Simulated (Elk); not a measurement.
# Which kernel shows the exciton? All-electron spectra of BaF2 (Frankdicksonite)

Wanted: ε₂ and ε(0) of BaF2 (Frankdicksonite) at five levels, with cost.

Main program and level: Elk 11.2.3 (patched build); PBE with a scissors shift, linear response and BSE, all-electron APW+lo.

### Step 1. Starting point

It takes space group Fm-3m (No. 225, cubic). The conventional cell has a = 6.200 Å, b = 6.200 Å, c = 6.200 Å, α = 90.00°, β = 90.00°, γ = 90.00°. Nearest to Ba lie 8 F at 2.68 Å. F has 4 Ba at 2.68 Å nearest. Farther neighbours and most contacts between anions are not listed.

As a file:

```cif
data_structure
_symmetry_space_group_name_H-M 'Fm-3m'
_symmetry_Int_Tables_number 225
_cell_length_a 6.2001
_cell_length_b 6.2001
_cell_length_c 6.2001
_cell_angle_alpha 90.000
_cell_angle_beta 90.000
_cell_angle_gamma 90.000
_cell_volume 238.34
loop_
_atom_site_label
_atom_site_type_symbol
_atom_site_symmetry_multiplicity
_atom_site_Wyckoff_symbol
_atom_site_fract_x
_atom_site_fract_y
_atom_site_fract_z
_atom_site_occupancy
Ba1 Ba 4 a 0.00000 0.00000 0.00000 1
F1 F 8 c 0.25000 0.75000 0.75000 1
```

The cell and positions come from the Crystallography Open Database and are kept as given unless a step says otherwise. Spin-orbit coupling is left out unless a step names it.

### Step 2. Ground state

elk.in reads:

```
tasks
  0

xctype
  20

rgkmax
  7.0

gmaxvr
  14.0

lmaxo
  7

lorbcnd
  .true.

tshift
  .false.

ngridk
  6 6 6

swidth
  0.0005

maxscl
  80

sppath
  './'

avec
  0.0000000000 5.8582454726 5.8582454726
  5.8582454726 0.0000000000 5.8582454726
  5.8582454726 5.8582454726 0.0000000000

atoms
  2
  'Ba.in'
  1
  0.0000000000 0.0000000000 0.0000000000
  'F.in'
  2
  0.2500000000 0.2500000000 0.2500000000
  0.7500000000 0.7500000000 0.7500000000
```

Started as:

```console
$ OMP_NUM_THREADS=8 elk > log
```

Numbers of over 12 decimals in the logs are rounded to 6 here.

Output:

```text
┌─────────────────────────┐
│ Elk code version 11.2.3 │
└─────────────────────────┘

All units are atomic (Hartree, Bohr, etc.)

┌─────────────────────────────────────────────────┐
│ Ground-state run starting from atomic densities │
└─────────────────────────────────────────────────┘

Lattice vectors :
   0.000000000       5.858245473       5.858245473
   5.858245473       0.000000000       5.858245473
   5.858245473       5.858245473       0.000000000

Reciprocal lattice vectors :
 -0.5362685241      0.5362685241      0.5362685241
  0.5362685241     -0.5362685241      0.5362685241
  0.5362685241      0.5362685241     -0.5362685241

Unit cell volume      :    402.0987216
Brillouin zone volume :   0.6168888388

Muffin-tin inner radius fraction :   0.1000000000E-01

Nuclei treated as point charges

Species : 1 (Ba)
 parameters loaded from : Ba.in
 name : barium
 nuclear charge    :   -56.00000000
 electronic charge :    56.00000000
 atomic mass :    250331.8071
 muffin-tin radius :    2.800000000
 number of radial points in muffin-tin :   1393
 inner part over the whole radius :   0.9950032293E-02
 number on inner part of muffin-tin    :    996
 approximate nuclear radius :   0.9171481901E-04
 number of mesh points to nuclear radius :    504
 atomic positions (lattice), magnetic fields (Cartesian) :
  1 :   0.00000000  0.00000000  0.00000000    0.00000000  0.00000000  0.00000000

Species : 2 (F)
 parameters loaded from : F.in
 name : fluorine
 nuclear charge    :   -9.000000000
 electronic charge :    9.000000000
 atomic mass :    34631.97045
 muffin-tin radius :    2.000000000
 number of radial points in muffin-tin :    593
 inner part over the whole radius :   0.9949055222E-02
 number on inner part of muffin-tin    :    410
 approximate nuclear radius :   0.5278478738E-04
 number of mesh points to nuclear radius :    175
 atomic positions (lattice), magnetic fields (Cartesian) :
  1 :   0.25000000  0.25000000  0.25000000    0.00000000  0.00000000  0.00000000
  2 :  -0.25000000 -0.25000000 -0.25000000    0.00000000  0.00000000  0.00000000

Total number of atoms per unit cell :    3
Total muffin-tin volume :    158.9729659
 ratio of muffin-tin to unit cell volume :   0.3953580484

Spin treatment :
 spin-unpolarised

Number of Bravais lattice symmetries :   48
Number of crystal symmetries         :   48
Crystal has inversion symmetry
Real symmetric eigensolver will be used

k-point grid :      6     6     6
k-point offset :    0.000000000       0.000000000       0.000000000
k-point set is reduced with full crystal symmetry group
Total number of k-points :       16

Muffin-tin radius times maximum |G+k| :    7.000000000
 using average radius
Maximum |G+k| for APW functions       :    3.088235294
Maximum (1/2)|G+k|²                   :    4.768598616
Maximum |G| for potential and density :    14.00000000
[...]
┌─────────────────┐
│ Loop number : 1 │
└─────────────────┘

Energies :
 Fermi                       :    -0.191378
 sum of occupied eigenvalues :     -5121.4658887257
 electron kinetic            :      8890.8577910972
 core electron kinetic       :      8572.7765346531
 Coulomb                     :     -17010.856177762
 Coulomb potential           :     -13714.933349371
 nuclear-nuclear             :     -721.80804107243
 electron-nuclear            :     -18875.943391659
 Hartree                     :      2586.8952549695
 Madelung                    :     -10153.389503076
 xc potential                :     -297.39033045146
 exchange                    :     -216.06980580995
 correlation                 :     -3.672007
 electron entropic           :    -0.11918418098811E-11
 total energy                :     -8339.7401997226

Density of states at Fermi energy :   0.2000231504E-06
 (states/Hartree/unit cell)

Estimated indirect band gap :   0.3139385308
 from k-point 14 to k-point 1
Estimated direct band gap   :   0.3182717687
 at k-point 1

Charges :
 core                        :    40.00000000
 valence                     :    34.00000000
 interstitial                :    1.995510122
 muffin-tins (core leakage)
  species : 1 (Ba)
   atom 1                    :    53.53390939     (  0.5124373168E-05)
  species : 2 (F)
   atom 1                    :    9.235290243     ( -0.2954245231E-06)
   atom 2                    :    9.235290243     ( -0.2954245231E-06)
 total in muffin-tins        :    72.00448988
 total calculated charge     :    73.99961176
 total charge                :    74.00000000
 error                       :   0.3882398215E-03

[... loops left out ...]

┌──────────────────┐
│ Loop number : 16 │
└──────────────────┘

Energies :
 Fermi                       :     0.26004124864662E-01
 sum of occupied eigenvalues :     -5110.7032554242
 electron kinetic            :      8888.0391552028
 core electron kinetic       :      8572.3733817144
 Coulomb                     :     -17008.171675677
 Coulomb potential           :     -13712.778026109
 nuclear-nuclear             :     -721.80804107243
 electron-nuclear            :     -18872.490513817
 Hartree                     :      2586.1268792128
 Madelung                    :     -10151.782662622
 xc potential                :     -285.96438451797
 exchange                    :     -215.61141324031
 correlation                 :     -3.669972
 electron entropic           :    -0.11757939168976E-11
 total energy                :     -8339.4139056361

Density of states at Fermi energy :   0.2000525307E-06
 (states/Hartree/unit cell)

Estimated indirect band gap :   0.2528987975
 from k-point 9 to k-point 1
Estimated direct band gap   :   0.2556860507
 at k-point 1

Charges :
 core                        :    40.00000000
 valence                     :    34.00000000
 interstitial                :    2.267735788
 muffin-tins (core leakage)
  species : 1 (Ba)
   atom 1                    :    53.69673791     (  0.5059270130E-05)
  species : 2 (F)
   atom 1                    :    9.017763153     ( -0.2954229883E-06)
   atom 2                    :    9.017763153     ( -0.2954229883E-06)
 total in muffin-tins        :    71.73226421
 total calculated charge     :    73.99960475
 total charge                :    74.00000000
 error                       :   0.3952526246E-03

┌──────────────────────────────┐
│ Self-consistent loop stopped │
└──────────────────────────────┘

Wrote STATE.OUT
```

Elapsed: 8.8 s, on 8 threads of Intel Xeon Platinum 8488C (Sapphire Rapids), shared host; peak memory 0.21 GiB; 27 s of CPU time.

Gap 6.88 eV, least direct gap 6.96 eV on this mesh.

### Step 3. TB09 potential

The TB09 potential is fitted to give wider gaps than a GGA at the cost of a density functional; the difference of the two least direct gaps sets the scissors shift.

elk.in: that of step 2 with these lines changed.

```diff
@@ -4,3 +4,3 @@
 xctype
-  20
+  100 208 12
 
@@ -28,3 +28,12 @@
 maxscl
-  80
+  35
+
+mixtype
+  3
+
+epspot
+  1.e-5
+
+epsengy
+  1.0
```

Started as:

```console
$ OMP_NUM_THREADS=8 elk > log
```

Output:

```text
┌─────────────────────────┐
│ Elk code version 11.2.3 │
└─────────────────────────┘

All units are atomic (Hartree, Bohr, etc.)

┌─────────────────────────────────────────────────┐
│ Ground-state run starting from atomic densities │
└─────────────────────────────────────────────────┘

Lattice vectors :
   0.000000000       5.858245473       5.858245473
   5.858245473       0.000000000       5.858245473
   5.858245473       5.858245473       0.000000000

Reciprocal lattice vectors :
 -0.5362685241      0.5362685241      0.5362685241
[...]
muffin-tins (core leakage)
  species : 1 (Ba)
   atom 1                    :    53.74583585     (  0.4481055598E-05)
  species : 2 (F)
   atom 1                    :    9.216331725     ( -0.2954291554E-06)
   atom 2                    :    9.216331725     ( -0.2954291554E-06)
 total in muffin-tins        :    72.17849930
 total calculated charge     :    73.99955948
 total charge                :    74.00000000
 error                       :   0.4405240271E-03

Tran-Blaha '09 constant c :    1.483572608

┌──────────────────────────────┐
│ Self-consistent loop stopped │
└──────────────────────────────┘

Wrote STATE.OUT
[key lines of the parts left out:]
total energy                :     -8119.3957661469
```

Wall time 33 s (8 threads); peak memory 0.33 GiB.

Gap 9.47 eV, least direct gap 9.60 eV on this mesh. The potential's own target was not met, but the gap had settled. The shift taken is 2.646 eV.

### Step 4. Shifted mesh for spectra

Spectra converge faster on a mesh shifted off the symmetry points, so the states are solved again there.

elk.in: that of step 3 with these lines changed.

```diff
@@ -4,3 +4,3 @@
 xctype
-  100 208 12
+  20
 
@@ -22,3 +22,3 @@
 ngridk
-  6 6 6
+  4 4 4
 
@@ -28,12 +28,9 @@
 maxscl
-  35
+  80
 
-mixtype
-  3
+vkloff
+  0.05 0.15 0.25
 
-epspot
-  1.e-5
-
-epsengy
-  1.0
+nempty
+  10
```

Started as:

```console
$ OMP_NUM_THREADS=8 elk > log
```

Output:

```text
┌─────────────────────────┐
│ Elk code version 11.2.3 │
└─────────────────────────┘

All units are atomic (Hartree, Bohr, etc.)

┌─────────────────────────────────────────────────┐
│ Ground-state run starting from atomic densities │
└─────────────────────────────────────────────────┘

Lattice vectors :
   0.000000000       5.858245473       5.858245473
   5.858245473       0.000000000       5.858245473
   5.858245473       5.858245473       0.000000000

Reciprocal lattice vectors :
 -0.5362685241      0.5362685241      0.5362685241
[...]
interstitial                :    2.267843575
 muffin-tins (core leakage)
  species : 1 (Ba)
   atom 1                    :    53.69671101     (  0.5059312159E-05)
  species : 2 (F)
   atom 1                    :    9.017722710     ( -0.2954230784E-06)
   atom 2                    :    9.017722710     ( -0.2954230784E-06)
 total in muffin-tins        :    71.73215643
 total calculated charge     :    73.99960996
 total charge                :    74.00000000
 error                       :   0.3900374236E-03

┌──────────────────────────────┐
│ Self-consistent loop stopped │
└──────────────────────────────┘

Wrote STATE.OUT
[key lines of the parts left out:]
total energy                :     -8339.4138553592
```

The job ended after 15 s (8 threads; peak memory 0.24 GiB).

Gap 6.93 eV, least direct gap 7.03 eV on this mesh.

### Step 5. Independent particles

The simplest spectrum: a sum over transitions, no local fields.

elk.in: that of step 4 with these lines changed.

```diff
@@ -1,3 +1,4 @@
 tasks
-  0
+  120
+  121
 
@@ -24,8 +25,2 @@
 
-swidth
-  0.0005
-
-maxscl
-  80
-
 vkloff
@@ -35,2 +30,20 @@
   10
+
+swidth
+  0.00551
+
+scissor
+  0.09724
+
+gmaxrf
+  2.5
+
+wplot
+  372 100 0
+  0.0 0.6837
+
+optcomp
+  1 1
+  2 2
+  3 3
```

Started as:

```console
$ OMP_NUM_THREADS=8 elk > log
```

Output:

```text
┌─────────────────────────────────┐
│ Elk code version 11.2.3 started │
└─────────────────────────────────┘

Info(readinput): the functional depends on the density's gradient
 muffin-tin radial points multiplied by    2.00000
 (not where nrmtscf is given)

┌────────────────────┐
│ Current task : 120 │
└────────────────────┘

Info(genpmat): 1 of 64 k-points
Info(genpmat): 2 of 64 k-points
[... further progress lines ...]

Info(writepmat):
 momentum matrix elements written to file PMAT.OUT

┌────────────────────┐
│ Current task : 121 │
└────────────────────┘
Info(dielectric): 1 of 64 k-points
Info(dielectric): 3 of 64 k-points
[... further progress lines ...]

Info(dielectric):
 dielectric tensor written to EPSILON_ij.OUT
 optical conductivity written to SIGMA_ij.OUT
 for components
  i = 1, j = 1
  i = 2, j = 2
  i = 3, j = 3

┌──────────────────┐
│ Elk code stopped │
└──────────────────┘
```

Elapsed: 2.9 s, on 8 threads; peak memory 0.16 GiB; 10 s of CPU time.

ε(0) = 2.21, tallest peak 4.09 at 12.55 eV.

### Step 6. RPA with local fields

Local fields come in through the Hartree kernel.

elk.in: that of step 5 with these lines changed.

```diff
@@ -1,4 +1,3 @@
 tasks
-  120
-  121
+  320
 
@@ -38,3 +37,3 @@
 gmaxrf
-  2.5
+  1.5
 
@@ -48,2 +47,5 @@
   3 3
+
+fxctype
+  1
```

Started as:

```console
$ OMP_NUM_THREADS=8 elk > log
```

Output:

```text
┌─────────────────────────────────┐
│ Elk code version 11.2.3 started │
└─────────────────────────────────┘

Info(readinput): the functional depends on the density's gradient
 muffin-tin radial points multiplied by    2.00000
 (not where nrmtscf is given)

┌────────────────────┐
│ Current task : 320 │
└────────────────────┘
Info(tddftlr): 1 of 64 k-points
Info(tddftlr): 2 of 64 k-points
[... further progress lines ...]

Info(tddftlr):
 Dielectric tensor written to EPSILON_TDDFT_ij.OUT
 Inverse written to EPSINV_TDDFT_ij.OUT
 Macroscopic part written to EPSM_TDDFT_ij.OUT
 for components
  i = 1, j = 1
  i = 2, j = 2
  i = 3, j = 3

 Faraday angle parameters Δδ and Δβ written to FARADAY.OUT
 MOKE Kerr angle written to KERR_TDDFT.OUT
 Magnetic linear dichroism (MLD) spectrum written to MLD.OUT

 Note that the q-vector is zero and therefore the head of the
 tensor is a 3 × 3 matrix and the wings are 3 × ngrf matrices

┌──────────────────┐
│ Elk code stopped │
└──────────────────┘
```

The job ended after 10 s (8 threads; peak memory 0.17 GiB; 60 s of CPU time).

ε(0) = 2.08, tallest peak 3.94 at 12.60 eV.

### Step 7. Bootstrap kernel

The bootstrap kernel is long-ranged and tied to the screening, and can bind an exciton.

elk.in: that of step 6 with these lines changed.

```diff
@@ -49,3 +49,3 @@
 fxctype
-  1
+  210
```

Started as:

```console
$ OMP_NUM_THREADS=8 elk > log
```

Output:

```text
┌─────────────────────────────────┐
│ Elk code version 11.2.3 started │
└─────────────────────────────────┘

Info(readinput): the functional depends on the density's gradient
 muffin-tin radial points multiplied by    2.00000
 (not where nrmtscf is given)

┌────────────────────┐
│ Current task : 320 │
└────────────────────┘
Info(tddftlr): 1 of 64 k-points
Info(tddftlr): 2 of 64 k-points
[... further progress lines ...]
Info(tddftlr): done 10 bootstrap iterations
 head of matrix v⁻¹⸍² f_xc v⁻¹⸍² :   0.3278756277
  multiplied by -4π gives α :   -4.120206653
Info(tddftlr): done 20 bootstrap iterations
 head of matrix v⁻¹⸍² f_xc v⁻¹⸍² :   0.3277245269
  multiplied by -4π gives α :   -4.118307864

Info(tddftlr):
 Dielectric tensor written to EPSILON_TDDFT_ij.OUT
 Inverse written to EPSINV_TDDFT_ij.OUT
 Macroscopic part written to EPSM_TDDFT_ij.OUT
 for components
  i = 1, j = 1
  i = 2, j = 2
  i = 3, j = 3

 Faraday angle parameters Δδ and Δβ written to FARADAY.OUT
 MOKE Kerr angle written to KERR_TDDFT.OUT
 Magnetic linear dichroism (MLD) spectrum written to MLD.OUT

 Note that the q-vector is zero and therefore the head of the
 tensor is a 3 × 3 matrix and the wings are 3 × ngrf matrices

┌──────────────────┐
│ Elk code stopped │
└──────────────────┘
```

Elapsed: 7.2 s, on 8 threads; peak memory 0.17 GiB.

ε(0) = 2.57, tallest peak 8.02 at 10.50 eV.

### Step 8. Adiabatic LDA kernel

A local kernel lacks the 1/q² term that binds excitons in a solid.

elk.in: that of step 7 with these lines changed.

```diff
@@ -49,3 +49,3 @@
 fxctype
-  210
+  3
```

Started as:

```console
$ OMP_NUM_THREADS=8 elk > log
```

Output:

```text
┌─────────────────────────────────┐
│ Elk code version 11.2.3 started │
└─────────────────────────────────┘

Info(readinput): the functional depends on the density's gradient
 muffin-tin radial points multiplied by    2.00000
 (not where nrmtscf is given)

┌────────────────────┐
│ Current task : 320 │
└────────────────────┘
Info(tddftlr): 1 of 64 k-points
Info(tddftlr): 2 of 64 k-points
[... further progress lines ...]

Info(tddftlr):
 Dielectric tensor written to EPSILON_TDDFT_ij.OUT
 Inverse written to EPSINV_TDDFT_ij.OUT
 Macroscopic part written to EPSM_TDDFT_ij.OUT
 for components
  i = 1, j = 1
  i = 2, j = 2
  i = 3, j = 3

 Faraday angle parameters Δδ and Δβ written to FARADAY.OUT
 MOKE Kerr angle written to KERR_TDDFT.OUT
 Magnetic linear dichroism (MLD) spectrum written to MLD.OUT

 Note that the q-vector is zero and therefore the head of the
 tensor is a 3 × 3 matrix and the wings are 3 × ngrf matrices

┌──────────────────┐
│ Elk code stopped │
└──────────────────┘
```

Run time: 7.6 s. Hardware: 8 threads; peak memory 0.17 GiB; 42 s of CPU time.

ε(0) = 2.15, tallest peak 4.18 at 12.55 eV.

### Step 9. Inverse dielectric matrix

The static inverse dielectric matrix screens the electron-hole attraction in the next steps.

elk.in: that of step 8 with these lines changed.

```diff
@@ -1,3 +1,3 @@
 tasks
-  320
+  180
 
@@ -37,3 +37,3 @@
 gmaxrf
-  1.5
+  2.5
 
@@ -47,5 +47,2 @@
   3 3
-
-fxctype
-  3
```

Started as:

```console
$ OMP_NUM_THREADS=8 elk > log
```

Output:

```text
┌─────────────────────────────────┐
│ Elk code version 11.2.3 started │
└─────────────────────────────────┘

Info(readinput): the functional depends on the density's gradient
 muffin-tin radial points multiplied by    2.00000
 (not where nrmtscf is given)

┌────────────────────┐
│ Current task : 180 │
└────────────────────┘

Info(epsinv): 1 of 8 q-points
Info(epsinv): 2 of 8 q-points
[... further progress lines ...]

Info(writeepsinv):
 inverse RPA dielectric function, ϵ⁻¹(G,G',q,w), written to EPSINV.OUT

┌──────────────────┐
│ Elk code stopped │
└──────────────────┘
```

It took 1.7 min on 8 threads; peak memory 0.17 GiB; 13 min of CPU time.

### Step 10. BSE

Light makes an electron and a hole together. The Bethe-Salpeter equation adds their screened attraction and their exchange, in a window of bands around the gap.

elk.in: that of step 9 with these lines changed.

```diff
@@ -1,3 +1,5 @@
 tasks
-  180
+  185
+  186
+  187
 
@@ -48,2 +50,8 @@
 
+nvbse
+  4
+
+ncbse
+  4
+
 sppath
```

Started as:

```console
$ OMP_NUM_THREADS=8 elk > log
```

Output:

```text
┌─────────────────────────────────┐
│ Elk code version 11.2.3 started │
└─────────────────────────────────┘

Info(readinput): the functional depends on the density's gradient
 muffin-tin radial points multiplied by    2.00000
 (not where nrmtscf is given)

┌────────────────────┐
│ Current task : 185 │
└────────────────────┘

Info(writehmlbse): setting up BSE Hamiltonian matrix
Info(hmlxbse): 1 of 64 k-points
Info(hmlxbse): 2 of 64 k-points
[... further progress lines ...]

Info(writehmlbse): BSE Hamiltonian matrix written to HMLBSE.OUT

┌────────────────────┐
│ Current task : 186 │
└────────────────────┘
Info(writeevbse): diagonalising the BSE Hamiltonian matrix

Info(writeevbse):
 BSE eigenvectors and eigenvalues written to EVBSE.OUT
 BSE eigenvalues written to EIGVAL_BSE.OUT

┌────────────────────┐
│ Current task : 187 │
└────────────────────┘

Info(dielectric_bse):
 dielectric tensor written to EPSILON_BSE_ij.OUT
 for components
  i = 1, j = 1
  i = 2, j = 2
  i = 3, j = 3

┌──────────────────┐
│ Elk code stopped │
└──────────────────┘
```

Run time: 64 s. Hardware: 8 threads; peak memory 0.24 GiB.

ε(0) = 1.49, tallest peak 3.19 at 10.20 eV; lowest state 8.296 eV.

The ε₂, BSE has structure finer than the step of the table below, so its rows give means over 0.5 eV, whole bins alone (the curve runs from 0 to 18.6 eV). Peaks (eV: height): 8.30: 2.95, 9.05: 2.62, 10.20: 3.19.

Broadening 0.15 eV; scissors 2.65 eV from TB09; shifted mesh; transition window only; mean of xx, yy and zz. Limits: finite bands, cutoff and mesh; exciton not shown settled in the k mesh. The ε₂, BSE by photon energy; means over each step:

```tsv
photon energy (eV)	ε₂, BSE
0.5	8.1e-4
1.0	0.00164
1.5	0.00253
2.0	0.00352
2.5	0.00465
3.0	0.00598
3.5	0.00761
4.0	0.00966
4.5	0.0124
5.0	0.0160
5.5	0.0214
6.0	0.0296
6.5	0.0438
7.0	0.0730
7.5	0.159
8.0	0.903
8.5	1.70
9.0	1.87
9.5	2.09
10.0	2.59
10.5	1.94
11.0	1.14
11.5	0.701
12.0	0.605
12.5	0.413
13.0	0.183
13.5	0.112
14.0	0.0679
14.5	0.0266
15.0	0.0178
15.5	0.0135
16.0	0.0108
16.5	0.00885
17.0	0.00741
17.5	0.00631
18.0	0.00544
```

(Continued in part 2 of 2.)

[Paths, hosts, dates, memory and timing lines, banners, echoed tables and standing remarks are left out of the program output.]

[Logs are printed without paths, hosts, clocks, repeated set-up lines and the standing remarks that a program may print on its own settings, such as how far it seeks lower states.]

[Runs of the session that timed out or met a known fault of the program may be left out.]

[Hosts, paths, dates, database ids (printed as entryN), source tags and the programs' standing remarks are cut or masked in the printed files.]
